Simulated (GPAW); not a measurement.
# TePb: optical spectrum from first principles, part 2 of 2

Aim: the dielectric function of TePb, and the optical constants that follow from it.

GPAW 26.7.0; DFT, PBE, plane-wave PAW (GPAW data sets), scalar-relativistic, RPA, optical limit.

So far. Step 2 (Ground state): There is a gap, 0.69 eV on this mesh (points off the mesh can give less), so no carriers' term is needed.

**4. Dielectric function, RPA**

Local fields let the induced charge screen the field inside the cell, which as a rule lowers ε, most along directions where the density is uneven.

This step: DFT, PBE, plane-wave PAW (GPAW data sets), scalar-relativistic, RPA, optical limit (GPAW 26.7.0).

df.py

```python
from gpaw.response.df import DielectricFunction

df = DielectricFunction('full.gpw', frequencies={'type': 'nonlinear', 'domega0': 0.03, 'omega2': 8},
                        ecut=60,
                        eta=0.2,
                        nbands=43,
                        txt='df.txt')
for direction in ['x']:
    df.get_dielectric_function(xc='RPA', direction=direction, filename=f'df_{direction}.csv')
```

Launch:

```bash
$ OMP_NUM_THREADS=1 python df.py
```

Numbers of over 12 decimals in the logs are rounded to 6 here.

What it wrote:

```text
Using integrator: PointIntegrator
NonLinearFrequencyDescriptor(from 0.000 to 48.339 eV, 461 points)
Nonperiodic BCs:  [False False False]
Using integrator: PointIntegrator
NonLinearFrequencyDescriptor(from 0.000 to 48.339 eV, 461 points)
Nonperiodic BCs:  [False False False]

Calculating chi0 body with:
    Ground state adapter containing:
    Number of spins: 1
    Number of kpoints: 729
    Number of irreducible kpoints: 35
    Number of completely occupied states: 10
    Number of partially occupied states: 10

    Linear response parametrization:
    q_c: [0.0, 0.0, 0.0]
    Number of frequency points: 461
    Planewave cutoff: 60.0
    Number of bands: 43
    Number of planewaves: 65
    Broadening (eta): 0.2

Integrating chi0 body.

Symmetries of q_c:
    Direct symmetries (Uq -> q): 48
    Indirect symmetries (TUq -> q): 0
In total 48 allowed symmetries.

35 groups of equivalent kpoints. 95.198903% reduction.

Integral kind: spectral function

Calculating chi0 optical extensions with:
    Ground state adapter containing:
    Number of spins: 1
    Number of kpoints: 729
    Number of irreducible kpoints: 35
    Number of completely occupied states: 10
    Number of partially occupied states: 10

    Linear response parametrization:
    Number of frequency points: 461
    Planewave cutoff: 60.0
    Number of bands: 43
    Number of planewaves: 65
    Broadening (eta): 0.2
Integrating chi0 head and wings.

Symmetries of q_c:
    Direct symmetries (Uq -> q): 48
    Indirect symmetries (TUq -> q): 0
In total 48 allowed symmetries.

35 groups of equivalent kpoints. 95.198903% reduction.

Integral kind: spectral function wings
```

Elapsed: 11 s, on 1 thread of Arm Neoverse V1, shared host; peak memory 0.31 GiB.

Read-outs, printed or worked out from the files:

| Quantity | Value |
| --- | --- |
| electronic dielectric constant ε∞, mean over x, y and z (by symmetry where fewer were run) | 26.82 |
| centre of weight of the strongest loss peak in the window | 14.22 eV |

Sum at mesh points, not converged in k; values under the direct gap are tails of Lorentzian lines. The Im ε, E ∥ x by photon energy; read off at these points:

photon energy (eV), Im ε, E ∥ x and a bar:
```
        0        0.0 
        1        6.5 ####
        2       53.3 ##############################
        3       12.3 #######
        4        4.3 ##
        5        2.2 #
        6        3.0 ##
        7        3.7 ##
        8        2.1 #
        9        1.6 #
       10        1.3 #
       11        1.1 #
       12        0.7 
       13        0.5 
       14        0.4 
       15        0.3 
       16        0.4 
       17        0.3 
       18        0.5 
       19        0.4 
       20        0.4 
       21        0.4
```

Sum at mesh points, not converged in k. Reflectivity at normal incidence, E ∥ x against photon energy; read off at these points:

| photon energy (eV) | reflectivity at normal incidence, E ∥ x (%) |
| --- | --- |
| 0.00 | 45.7 |
| 0.50 | 46.9 |
| 1.00 | 51.0 |
| 1.50 | 56.9 |
| 2.00 | 66.4 |
| 2.50 | 71.5 |
| 2.78 | 73.5 |
| 3.00 | 71.6 |
| 3.50 | 68.8 |
| 4.00 | 68.5 |
| 4.50 | 63.9 |
| 5.00 | 55.4 |
| 5.50 | 35.6 |
| 6.00 | 27.9 |
| 6.50 | 30.8 |
| 7.00 | 33.2 |
| 7.50 | 42.4 |
| 7.67 | 45.0 |
| 8.00 | 42.0 |
| 8.50 | 39.9 |
| 9.00 | 38.0 |
| 9.50 | 36.5 |
| 10.00 | 33.0 |
| 10.50 | 33.8 |
| 11.00 | 34.2 |
| 11.18 | 36.6 |
| 11.50 | 33.3 |
| 12.00 | 26.4 |
| 12.50 | 30.1 |
| 13.00 | 26.7 |
| 13.50 | 21.2 |
| 14.00 | 22.5 |
| 14.50 | 15.3 |
| 15.00 | 12.0 |
| 15.50 | 7.41 |
| 16.00 | 6.19 |
| 16.50 | 5.38 |
| 17.00 | 3.67 |
| 17.50 | 2.91 |
| 18.00 | 3.01 |
| 18.50 | 4.88 |
| 19.00 | 4.11 |
| 19.50 | 4.36 |
| 20.00 | 3.56 |
| 20.50 | 3.33 |
| 21.00 | 4.55 |
| 21.50 | 3.90 |

Sum at mesh points, not converged in k; values under the direct gap are tails of Lorentzian lines. Im ε, E ∥ x against photon energy; read off at these points:

| photon energy (eV) | without local fields | with local fields |
| --- | --- | --- |
| 0.00 | 0 | 0 |
| 0.50 | 1.83 | 1.66 |
| 1.00 | 7.18 | 6.46 |
| 1.50 | 28.3 | 25.0 |
| 1.91 | 61.7 | 55.6 |
| 2.00 | 57.8 | 53.3 |
| 2.50 | 30.8 | 31.3 |
| 3.00 | 12.1 | 12.3 |
| 3.50 | 7.79 | 7.79 |
| 4.00 | 4.33 | 4.34 |
| 4.50 | 3.25 | 3.19 |
| 5.00 | 2.42 | 2.17 |
| 5.50 | 3.06 | 2.35 |
| 6.00 | 4.19 | 2.98 |
| 6.50 | 4.27 | 3.08 |
| 7.00 | 4.87 | 3.66 |
| 7.50 | 3.34 | 3.06 |
| 8.00 | 2.44 | 2.14 |
| 8.50 | 1.96 | 1.61 |
| 9.00 | 1.96 | 1.58 |
| 9.50 | 1.62 | 1.17 |
| 10.00 | 1.61 | 1.34 |
| 10.50 | 1.15 | 1.06 |
| 11.00 | 1.05 | 1.05 |
| 11.50 | 0.809 | 0.779 |
| 12.00 | 0.831 | 0.745 |
| 12.50 | 0.638 | 0.618 |
| 13.00 | 0.532 | 0.505 |
| 13.50 | 0.554 | 0.579 |
| 14.00 | 0.417 | 0.385 |
| 14.50 | 0.399 | 0.369 |
| 15.00 | 0.380 | 0.339 |
| 15.50 | 0.351 | 0.325 |
| 16.00 | 0.302 | 0.350 |
| 16.50 | 0.245 | 0.345 |
| 17.00 | 0.238 | 0.327 |
| 17.50 | 0.259 | 0.354 |
| 18.00 | 0.447 | 0.466 |
| 18.50 | 0.547 | 0.522 |
| 19.00 | 0.390 | 0.400 |
| 19.50 | 0.404 | 0.418 |
| 20.00 | 0.342 | 0.359 |
| 20.50 | 0.403 | 0.409 |
| 21.00 | 0.344 | 0.398 |
| 21.50 | 0.299 | 0.345 |

Sum at mesh points, not converged in k; values under the direct gap are tails of Lorentzian lines. The loss function −Im 1/ε at q → 0, E ∥ x by energy loss; read off at these points:

energy loss (eV), loss function −Im 1/ε at q → 0, E ∥ x and a bar:
```
     0.00       0.00 
     0.50       0.00 
     1.00       0.01 
     1.50       0.01 
     2.00       0.02 
     2.50       0.02 
     3.00       0.04 
     3.50       0.05 #
     4.00       0.07 #
     4.50       0.11 #
     5.00       0.19 ##
     5.50       0.34 ####
     6.00       0.33 ####
     6.50       0.31 ####
     7.00       0.26 ###
     7.50       0.24 ###
     8.00       0.31 ####
     8.50       0.41 #####
     9.00       0.44 #####
     9.50       0.59 #######
    10.00       0.58 #######
    10.50       0.70 ########
    11.00       0.70 ########
    11.50       0.97 ###########
    12.00       1.21 ##############
    12.50       1.36 ################
    13.00       1.85 #####################
    13.08       1.96 #######################
    13.50       1.71 ####################
    14.00       2.59 ##############################
    14.50       2.40 ############################
    15.00       2.16 #########################
    15.50       1.50 #################
    16.00       1.31 ###############
    16.50       1.18 ##############
    17.00       0.90 ##########
    17.50       0.78 #########
    18.00       0.77 #########
    18.50       1.00 ############
    18.74       1.12 #############
    19.00       0.97 ###########
    19.50       1.00 ############
    20.00       0.89 ##########
    20.50       0.85 ##########
    21.00       1.04 ############
    21.50       0.94 ###########
```

Optical constants at common wavelengths, from n + ik = √ε:

| wavelength (nm) | n | k | R (%) | 1/α |
| --- | --- | --- | --- | --- |
| 1550 | 5.64 | 0.338 | 49.0 | 365 nm |
| 1064 | 6.29 | 0.893 | 53.4 | 95 nm |
| 800 | 6.68 | 2.087 | 57.8 | 30 nm |
| 633 | 5.84 | 4.713 | 66.1 | 11 nm |
| 532 | 3.97 | 5.175 | 69.2 | 8.2 nm |
| 450 | 2.01 | 4.612 | 73.5 | 7.8 nm |
| 248 | 0.63 | 1.730 | 55.4 | 11 nm |

Below the direct gap, k and the depth come from the tails of the Lorentzian lines, not from transitions.

**5. Outcome**

* electronic dielectric constant ε∞, mean over x, y and z (by symmetry where fewer were run) (RPA): 26.8
* centre of weight of the strongest loss peak in the window, first axis: 14.2 eV

What this shows: At this level (PBE, RPA) TePb has ε∞ = 26.8 and n = 5.64 at 1550 nm. On the mesh the gap is 0.88 eV and the least direct gap 0.88 eV. Local fields change the static value along x from 29.04 to 26.82 (-8 %). Excitons and phonon-assisted transitions are missing; PBE gaps are as a rule too small, which pulls the onset down and ε∞ up, while the missing spin-orbit coupling works the other way with such heavy atoms. Spin-orbit coupling is left out although heavy atoms are present. The sum runs over mesh points 0.19 Å⁻¹ apart with no interpolation, so peaks are partly noise of the mesh; over so small a direct gap single mesh points weigh heavily, so ε∞, n and their changes from run to run can be far off.

[Machine, clock and banner lines and Python warnings are left out of the logs.]

[Logs are printed without paths, hosts, clocks, repeated set-up lines and the standing remarks that a program may print on its own settings, such as how far it seeks lower states.]

[Hosts, paths, dates, database ids (printed as entryN), source tags and the programs' standing remarks are cut or masked in the printed files.]
